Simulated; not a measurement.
# Lattice dynamics of ZnS (F-43m)

Aim: the vibrations of ZnS (F-43m), their spectra, and whether the structure is stable.

Calculated with an electronic-structure code; DFT PBE, scalar-relativistic, plane waves, PAW.

**What experiment says.**

“On the Surface Hardening of Zinc Sulfide Windows by Gallium Sulfide” (2024, pmc:11595366) reports for ZnS, sphalerite (zinc blende), by powder X-ray diffraction (untreated commercial multispectral-grade CVD/HIP polycrystalline window): lattice constant a (cubic a, untreated; bracketed figure appears to be the next digit …) 5.411 Å [commercial polycrystalline ceramic window; bracketed digit ambiguous (next digit or …].

“Electronic, vibrational, and thermodynamic properties of ZnS (zincblende and rocksalt structure)” (2009, arxiv:0911.5022) quotes from earlier work for ZnS, zincblende (literature value, sample not described, 19 K): band gap (direct gap E0 at Gamma) 3.85 eV [literature value at 19 K; includes electron-phonon renormalization, which the paper puts …].

The database entry behind the starting cell differs from later determinations by our own check (about 0.1 % short), so it need not match the best structure at ambient conditions.

**1. The starting structure**

It takes space group F-43m (No. 216, cubic). Conventional cell: a = 5.404 Å, b = 5.404 Å, c = 5.404 Å, α = 90.00°, β = 90.00°, γ = 90.00°. Zn has 4 S at 2.34 Å nearest. Nearest to S lie 4 Zn at 2.34 Å. Farther neighbours and most contacts between anions are not listed.

**2. Relaxation**

The cell and atoms are relaxed, since residual forces and stress would shift the frequencies.

Input file input.yaml:

```yaml
crystal:
  lattice:
    - [0.0, 2.702, 2.702]
    - [2.702, 0.0, 2.702]
    - [2.702, 2.702, 0.0]
  atoms:
    - { symbol: Zn, position: [0.25, 0.25, 0.25] }
    - { symbol: S, position: [0.0, 0.0, 0.0] }
kpoints:
  mp_grid: { grid: [8, 8, 8] }
hamiltonian:
  xc: pbe
scf:
  occupations: { method: gaussian, width: 0.02 }
output:
  forces: true
  stress: true
  eigenvalues: true
relax:
  adjacent_minimum: "off"
  f_tol: 0.005
  max_steps: 80
  cell: { stress_tol: 0.05 }
```

Run with:

```sh
$ dft run input.yaml --threads 4 --pin off --max-ram 8192MiB --backend cpu --events-out ev --progress --plain --runs-dir out
```

Numbers of over 12 decimals in the logs are rounded to 6 here.

The log of the run:

```text
Engine: dft, x86_64-unknown-linux-gnu
Pseudopotentials: kind: paw
Pseudopotential: Zn, paw, valence charge 12, recommended cutoff 420 eV (normal), Zn.paw
Pseudopotential: S, paw, valence charge 6, recommended cutoff 420 eV (normal), S.paw
Functional definition: PBE
  parameter kappa = 0.804
  parameter beta = 0.066725
  exchange = pbe_x(kappa = kappa, mu = beta*pi^2/3)
  correlation = pbe_c(beta = beta)
Crystal: 2 atoms, lattice volume = 39.454 Å³
Basis set: ecut = 420 eV, 749 PW (Γ), exchange–correlation on 54×54×54 points (8 copies of the dense FFT grid, shifted against one another)
Bands: 13, of which v1, the nominal top of the filled ones, is band 9 counted from 1 (8 counted from 0)
Symmetry: 24 space group operations
Space group: F-43m (ITA 216), of the structure as read, at distance tolerance 3.4e-5 Å
k-points: 29 of 512 (time reversal used)
Non-local potential: Zn, projectors of the file, l = 0: 2, l = 1: 2, l = 2: 3, l = 3: 1
Non-local potential: S, projectors of the file, l = 0: 2, l = 1: 2, l = 2: 2
PAW form: soft (Blöchl's): semilocal exchange-correlation on the pseudo side does not see the compensation charge
PAW one-centre angular grid: Zn, 590 points (default); XC on 64 Gauss nodes
PAW one-centre angular grid: S, 110 points (default); XC on 64 Gauss nodes
Initial density: superposition of atomic densities (neutral atoms: chi_scale 0, normalization atom), corrected by the library's trained network
Initial wavefunctions: pseudopotential atomic-orbital guess
Functional: x = pbe(κ = 0.804, μ = 0.219515), c = pbe(β = 0.066725)
SCF iter   1: F=—  HF=-4222.729593 eV  |F-HF|=—  |Δ(HF+E_count)|=         —  Δρ=5.92e-4  dr2=1.79e-4  ethr=1.77e-3  ⟨swp⟩=5.8  Hψ=2306  notcnv=0
preconditioner: auto → none  [insulator: Δε(μ)=2.102 eV  Ē_g=12.204 eV  σ=0.020 eV  W_gap=1.00  n_scr=14 (ndim 8)  ℏωp=25.1 eV  f_vac=0.026  D(μ)=0.00/eV (n_scr^D=0)  ε∞_Penn≈5.2]
SCF iter   2: F=—  HF=-4222.729851 eV  |F-HF|=—  |Δ(HF+E_count)|=   2.57e-4  Δρ=5.25e-4  dr2=5.01e-5  ethr=9.94e-7  ⟨swp⟩=2.6  Hψ=968  notcnv=0
SCF iter   3: F=—  HF=-4222.729867 eV  |F-HF|=—  |Δ(HF+E_count)|=   1.61e-5  Δρ=1.66e-4  dr2=7.65e-6  ethr=2.78e-7  ⟨swp⟩=2.0  Hψ=609  notcnv=0
SCF iter   4: F=—  HF=-4222.729873 eV  |F-HF|=—  |Δ(HF+E_count)|=   6.76e-6  Δρ=7.02e-5  dr2=9.82e-7  ethr=4.25e-8  ⟨swp⟩=2.0  Hψ=609  notcnv=0
SCF iter   5: F=—  HF=-4222.729877 eV  |F-HF|=—  |Δ(HF+E_count)|=   3.18e-6  Δρ=3.45e-5  dr2=3.19e-7  ethr=5.46e-9  ⟨swp⟩=2.0  Hψ=638  notcnv=0
SCF iter   6: F=-4222.729877 eV  HF=-4222.729877 eV  |F-HF|=8.08e-9  |Δ(HF+E_count)|=   5.22e-7  Δρ=3.57e-6  dr2=2.15e-9  ethr=5.56e-10  ⟨swp⟩=2.6  Hψ=1427  notcnv=0
SCF 1 converged in 6 iterations: F = -4222.729877 eV  dr2 = 2.15e-9
  greatest PAW one-centre occupation: 0.983 electrons in one spin orbital (limit 2), on the Zn atom at site 0 (counted from 0), in its partial waves of l = 2
relax step   1: F+E_penalty+E_count = -4222.72987708 eV  Δ(F+E_penalty+E_count) = +0.000e0 eV  max|allowed force component| = 1.665e-16 eV/Å  Δτ_max = 0.0000 Å  P = +1.599 GPa  Ω = 39.454 Å³  (6 SCF iters, dr2 threshold 1.00e-7 eV, accepted)
Crystal: 2 atoms, lattice volume = 39.944 Å³
Initial density: handed on by an earlier stage of this run
Initial wavefunctions: those handed on with the density
iter 1 solved again at ethr=8.48e-7 eV; its pass at ethr=3.10e-3 eV (dr2=1.53e-4 eV) is discarded
SCF iter   1: F=—  HF=-4222.733169 eV  |F-HF|=—  |Δ(HF+E_count)|=         —  Δρ=5.49e-4  dr2=1.13e-4  ethr=8.48e-7  ⟨swp⟩=2.0  Hψ=2692  notcnv=0
preconditioner: auto → none  [insulator: Δε(μ)=2.055 eV  Ē_g=12.143 eV  σ=0.020 eV  W_gap=1.00  n_scr=14 (ndim 8)  ℏωp=24.9 eV  f_vac=0.027  D(μ)=0.00/eV (n_scr^D=0)  ε∞_Penn≈5.2]
SCF iter   2: F=—  HF=-4222.733144 eV  |F-HF|=—  |Δ(HF+E_count)|=   2.54e-5  Δρ=1.94e-4  dr2=1.57e-5  ethr=6.29e-7  ⟨swp⟩=3.0  Hψ=638  notcnv=0
SCF iter   3: F=—  HF=-4222.733146 eV  |F-HF|=—  |Δ(HF+E_count)|=   1.68e-6  Δρ=1.82e-4  dr2=7.21e-6  ethr=8.70e-8  ⟨swp⟩=2.0  Hψ=609  notcnv=0
SCF iter   4: F=—  HF=-4222.733144 eV  |F-HF|=—  |Δ(HF+E_count)|=   1.08e-6  Δρ=2.36e-5  dr2=1.75e-7  ethr=1.11e-9  ⟨swp⟩=3.8  Hψ=1722  notcnv=0
SCF iter   5: F=-4222.733144 eV  HF=-4222.733144 eV  |F-HF|=1.29e-8  |Δ(HF+E_count)|=   4.98e-8  Δρ=8.41e-6  dr2=1.68e-8  ethr=9.73e-10  ⟨swp⟩=5.1  Hψ=1811  notcnv=0
SCF 2 converged in 5 iterations: F = -4222.733144 eV  dr2 = 1.68e-8
relax step   2: F+E_penalty+E_count = -4222.73314442 eV  Δ(F+E_penalty+E_count) = -3.267e-3 eV  max|allowed force component| = 5.089e-17 eV/Å  Δτ_max = 0.0000 Å  P = +0.679 GPa  Ω = 39.944 Å³  energy of the carried Pulay correction = -2.050e-4 eV  (5 SCF iters, dr2 threshold 2.00e-7 eV, accepted)
Crystal: 2 atoms, lattice volume = 40.314 Å³
iter 1 solved again at ethr=4.80e-7 eV; its pass at ethr=3.10e-3 eV (dr2=8.63e-5 eV) is discarded
SCF iter   1: F=—  HF=-4222.733818 eV  |F-HF|=—  |Δ(HF+E_count)|=         —  Δρ=3.96e-4  dr2=6.01e-5  ethr=4.80e-7  ⟨swp⟩=2.0  Hψ=2681  notcnv=0
preconditioner: auto → none  [insulator: Δε(μ)=2.016 eV  Ē_g=12.099 eV  σ=0.020 eV  W_gap=1.00  n_scr=14 (ndim 8)  ℏωp=24.8 eV  f_vac=0.028  D(μ)=0.00/eV (n_scr^D=0)  ε∞_Penn≈5.2]
SCF iter   2: F=—  HF=-4222.733798 eV  |F-HF|=—  |Δ(HF+E_count)|=   2.01e-5  Δρ=1.45e-4  dr2=8.47e-6  ethr=3.34e-7  ⟨swp⟩=2.8  Hψ=602  notcnv=0
SCF iter   3: F=—  HF=-4222.733799 eV  |F-HF|=—  |Δ(HF+E_count)|=   1.40e-6  Δρ=1.33e-4  dr2=4.03e-6  ethr=4.70e-8  ⟨swp⟩=2.0  Hψ=609  notcnv=0
SCF iter   4: F=—  HF=-4222.733798 eV  |F-HF|=—  |Δ(HF+E_count)|=   6.80e-7  Δρ=1.75e-5  dr2=9.15e-8  ethr=1.11e-9  ⟨swp⟩=3.5  Hψ=1666  notcnv=0
SCF iter   5: F=-4222.733798 eV  HF=-4222.733798 eV  |F-HF|=7.55e-9  |Δ(HF+E_count)|=   2.53e-8  Δρ=6.36e-6  dr2=9.78e-9  ethr=5.08e-10  ⟨swp⟩=4.8  Hψ=1677  notcnv=0
SCF 3 converged in 5 iterations: F = -4222.733798 eV  dr2 = 9.78e-9
relax step   3: F+E_penalty+E_count = -4222.73379833 eV  Δ(F+E_penalty+E_count) = -6.539e-4 eV  max|allowed force component| = 3.701e-17 eV/Å  Δτ_max = 0.0000 Å  P = +0.025 GPa  Ω = 40.314 Å³  energy of the carried Pulay correction = -3.580e-4 eV  (5 SCF iters, dr2 threshold 2.00e-7 eV, accepted)
Initial wavefunctions: pseudopotential atomic-orbital guess (no wavefunctions were taken with the density)
iter 1 solved again at ethr=1.93e-7 eV; its pass at ethr=3.10e-3 eV (dr2=3.47e-5 eV) is discarded
SCF iter   1: F=—  HF=-4222.733849 eV  |F-HF|=—  |Δ(HF+E_count)|=         —  Δρ=1.71e-4  dr2=4.21e-7  ethr=1.93e-7  ⟨swp⟩=3.0  Hψ=3258  notcnv=0
preconditioner: auto → none  [insulator: Δε(μ)=2.017 eV  Ē_g=12.099 eV  σ=0.020 eV  W_gap=1.00  n_scr=14 (ndim 8)  ℏωp=24.8 eV  f_vac=0.027  D(μ)=0.00/eV (n_scr^D=0)  ε∞_Penn≈5.2]
SCF iter   2: F=—  HF=-4222.734093 eV  |F-HF|=—  |Δ(HF+E_count)|=   2.44e-4  Δρ=9.60e-5  dr2=4.92e-7  ethr=2.34e-9  ⟨swp⟩=2.0  Hψ=634  notcnv=0
SCF iter   3: F=—  HF=-4222.734168 eV  |F-HF|=—  |Δ(HF+E_count)|=   7.52e-5  Δρ=3.35e-5  dr2=1.17e-7  ethr=2.34e-9  ⟨swp⟩=2.0  Hψ=609  notcnv=0
SCF iter   4: F=—  HF=-4222.734177 eV  |F-HF|=—  |Δ(HF+E_count)|=   9.13e-6  Δρ=5.67e-6  dr2=1.35e-9  ethr=6.48e-10  ⟨swp⟩=2.0  Hψ=609  notcnv=0
SCF iter   5: F=—  HF=-4222.734177 eV  |F-HF|=—  |Δ(HF+E_count)|=   3.12e-7  Δρ=5.95e-7  dr2=3.49e-11  ethr=7.51e-12  ⟨swp⟩=2.3  Hψ=638  notcnv=0
SCF iter   6: F=-4222.734177 eV  HF=-4222.734177 eV  |F-HF|=7.28e-12  |Δ(HF+E_count)|=   3.29e-9  Δρ=6.53e-8  dr2=1.60e-12  ethr=1.00e-12  ⟨swp⟩=5.4  Hψ=1550  notcnv=0
SCF 4 converged in 6 iterations: F = -4222.734177 eV  dr2 = 1.60e-12
relax step   4: F+E_penalty+E_count = -4222.73417737 eV  Δ(F+E_penalty+E_count) = -3.790e-4 eV  max|allowed force component| = 4.626e-17 eV/Å  Δτ_max = 0.0000 Å  P = +0.023 GPa  Ω = 40.314 Å³  stress off target by 2.34e-2 GPa  SCF on the basis re-selected at this cell (its energy is not comparable with the rows above)  (6 SCF iters)
basis re-selected at this cell: Δ(F+E_penalty+E_count) = -3.790e-4 eV, ΔP = -0.001 GPa vs the last step (what re-selecting the basis moved, of the pressure what is left beyond the Pulay correction that the steps carried, after the strain that the cell walked since its last selection, with what the two solves' SCF thresholds leave and, on support functions, any second-order correction that the steps lacked; it is no m [...]
SCF converged after 6 iterations
Free energy (F): -4222.734177 eV
Harris-Foulkes:  -4222.734177 eV  (|F-HF|=7.28e-12)
Internal energy: -4222.734177 eV  (E = F + TS)
E sigma→0 (E₀):  -4222.734177 eV
Fermi energy:    6.517982 eV
--- Per-component energies (eV) ---
  E_band       = 1.398276
  E_kinetic    = 237.805884
  E_local      = -2054.972354  (includes V_loc(G=0)·N_el)
  E_nonlocal   = 642.906751
  E_hartree    = 858.791614
  E_xc         = -234.115024
  E_vxc        = -139.169922  (∫ρ·V_xc dr)
  E_paw        = -2428.751648  (= ΣΔE_a)
  E_vpaw       = -402.754984  (= ΣTr[D̂ρ^β])
  E_aug_tail   = -0.000348  (compensation charges beyond the density's cutoff)
  E_ewald      = -1244.399052
  E_smearing   = -0.000000  (= −TS)
  E_closure    = -0.000000  (closes the sum)
  Σ components = -4222.734177   (vs F -4222.734177, Δ=0.00e0)
--- Forces (eV/Å), atoms counted from 1 ---
  atom   1  Zn    -0.00000000     0.00000000     0.00000000
  atom   2  S      0.00000000     0.00000000    -0.00000000
  max |Σ_I F_I| component: 1.85e-17 eV/Å
--- Stress (GPa, compression-positive) ---
        0.023411      -0.000000      -0.000000
       -0.000000       0.023411       0.000000
       -0.000000       0.000000       0.023411
  P = ⅓ Tr σ = 0.0234 GPa (0.234 kbar)
--- Band table (eV; the first three rows and the last of 29) ---
  k-point 0: bands = [... 5 lower, -0.2683, 5.5098, 5.5098, 5.5098, 7.5260, 11.8941, 11.8941, 11.8941]
  k-point 1: bands = [... 5 lower, -0.2698, 4.4092, 5.3680, 5.3680, 8.3490, 11.7884, 12.1393, 12.1393]
  k-point 2: bands = [... 5 lower, -0.2668, 2.7282, 5.0583, 5.0583, 8.9154, 12.3772, 12.5011, 12.5011]
  k-point 28: bands = [... 5 lower, 0.1103, 1.0239, 2.8648, 2.8794, 11.2051, 11.4366, 13.3152, 13.7131]
--- Relaxed structure (3 steps of the walk, 3 accepted, 1 SCFs on fresh bases) ---
  F+E_penalty+E_count = -4222.73417737 eV   max|allowed force component| = 4.626e-17 eV/Å   (the final SCF, on the basis selected at the relaxed cell)
  cell:  # Å, volume = 40.3139 Å³
    - [0, 2.721499, 2.721499]
    - [2.721499, 0, 2.721499]
    - [2.721499, 2.721499, 0]
  atoms:
    - { symbol: Zn, position: [0.25, 0.25, 0.25] }
    - { symbol: S, position: [0, 0, 0] }
```

Wall time 7.4 s (4 threads of Intel Xeon at 2.50GHz (Skylake/Cascade Lake), shared host); peak memory 0.36 GiB; 19 s of CPU time.

Step by step:

| step | energy less that of the first step (eV) | largest force component (eV/Å) | pressure (GPa) | volume (Å³) |
| --- | --- | --- | --- | --- |
| 1 | 0.0000 | 0.0000 | 1.60 | 39.45 |
| 2 | -0.0033 | 0.0000 | 0.68 | 39.94 |
| 3 | -0.0039 | 0.0000 | 0.02 | 40.31 |
| 4* | -0.0043 | 0.0000 | 0.02 | 40.31 |

Relaxation steps marked * repeat the geometry before them on a plane-wave basis chosen anew for their cell, so energy and pressure can jump there.

Forces are held to the 24 operations that the run works with; a distortion that breaks them can't arise in this run.

| conventional cell, symmetrised | before | after | change |
| --- | --- | --- | --- |
| a (Å) | 5.404 | 5.443 | +0.7 % |
| b (Å) | 5.404 | 5.443 | +0.7 % |
| c (Å) | 5.404 | 5.443 | +0.7 % |
| volume (Å³/atom) | 19.73 | 20.16 | +2.2 % |

The relaxed structure:

```
Zn S
1.0
     0.00000    2.72150    2.72150
     2.72150    0.00000    2.72150
     2.72150    2.72150    0.00000
Zn S
1 1
Direct
  0.25000 0.25000 0.25000
  0.00000 0.00000 0.00000
```

This step gave:

* pressure: 0.02341 GPa
* gap on the k-mesh: 2.016 eV
* volume per atom: 20.16 Å³
* direct gap on mesh: 2.016 eV

In this step the volume went from 19.73 to 20.16 Å³/atom.

**3. Tight relaxation**

Phonons need a cell at rest on their own settings, so the relaxation is repeated with tight tolerances on forces and stress, using the mesh and the filling of the phonon run that follows.

input.yaml, the sections that differ from step 2:

```yaml
crystal:
  lattice:
    - [0.0, 2.7214990603, 2.7214990603]
    - [2.7214990603, 0.0, 2.7214990603]
    - [2.7214990603, 2.7214990603, 0.0]
  atoms:
    - { symbol: Zn, position: [0.25, 0.25, 0.25] }
    - { symbol: S, position: [0.0, 0.0, 0.0] }
scf:
  occupations: { method: fixed }
relax:
  adjacent_minimum: "off"
  f_tol: 0.001
  max_steps: 60
  cell: { stress_tol: 0.01 }
# kpoints, hamiltonian, output: as in step 2
```

The log of the run:

```text
[...]
Crystal: 2 atoms, lattice volume = 40.314 Å³
Basis set: ecut = 420 eV, 749 PW (Γ), exchange–correlation on 54×54×54 points (8 copies of the dense FFT grid, shifted against one another)
Bands: 13, of which v1, the nominal top of the filled ones, is band 9 counted from 1 (8 counted from 0)
Symmetry: 24 space group operations
[...]
k-points: 29 of 512 (time reversal used)
[...]
k-point 28: bands = [... 5 lower, 0.1066, 1.0213, 2.8621, 2.8764, 11.2009, 11.4308, 13.3102, 13.7090]
--- Relaxed structure (3 steps of the walk, 3 accepted, 1 SCFs on fresh bases) ---
[...]
cell:  # Å, volume = 40.3275 Å³
    - [0, 2.721804, 2.721804]
    - [2.721804, 0, 2.721804]
    - [2.721804, 2.721804, 0]
  atoms:
    - { symbol: Zn, position: [0.250000, 0.250000, 0.250000] }
    - { symbol: S, position: [0, 0, 0] }
[key lines of the parts left out:]
SCF converged after 5 iterations
Free energy (F): -4222.734173 eV
Fermi energy:    5.505490 eV
P = ⅓ Tr σ = 0.0001 GPa (0.001 kbar)
```

Run time: 6.5 s. Hardware: 4 threads; peak memory 0.36 GiB; 18 s of CPU time.

Little changed from the start: no atom moved by 0.005 Å and no cell edge by 0.1 %.

Numbers from this step:

- pressure: 1.47e-4 GPa
- gap on the k-mesh: 2.015 eV
- direct gap on mesh: 2.015 eV

The forces vanish by symmetry and the pressure is 0.000 GPa, within the tolerances set. The cell now holds 20.16 Å³/atom.

(Part 1 of 2 ends here.)

[Logs are printed without paths, hosts, clocks, repeated set-up lines and the standing remarks that a program may print on its own settings, such as how far it seeks lower states.]

[Hosts, paths, dates, database ids (printed as entryN), source tags and the programs' standing remarks are cut or masked in the printed files.]
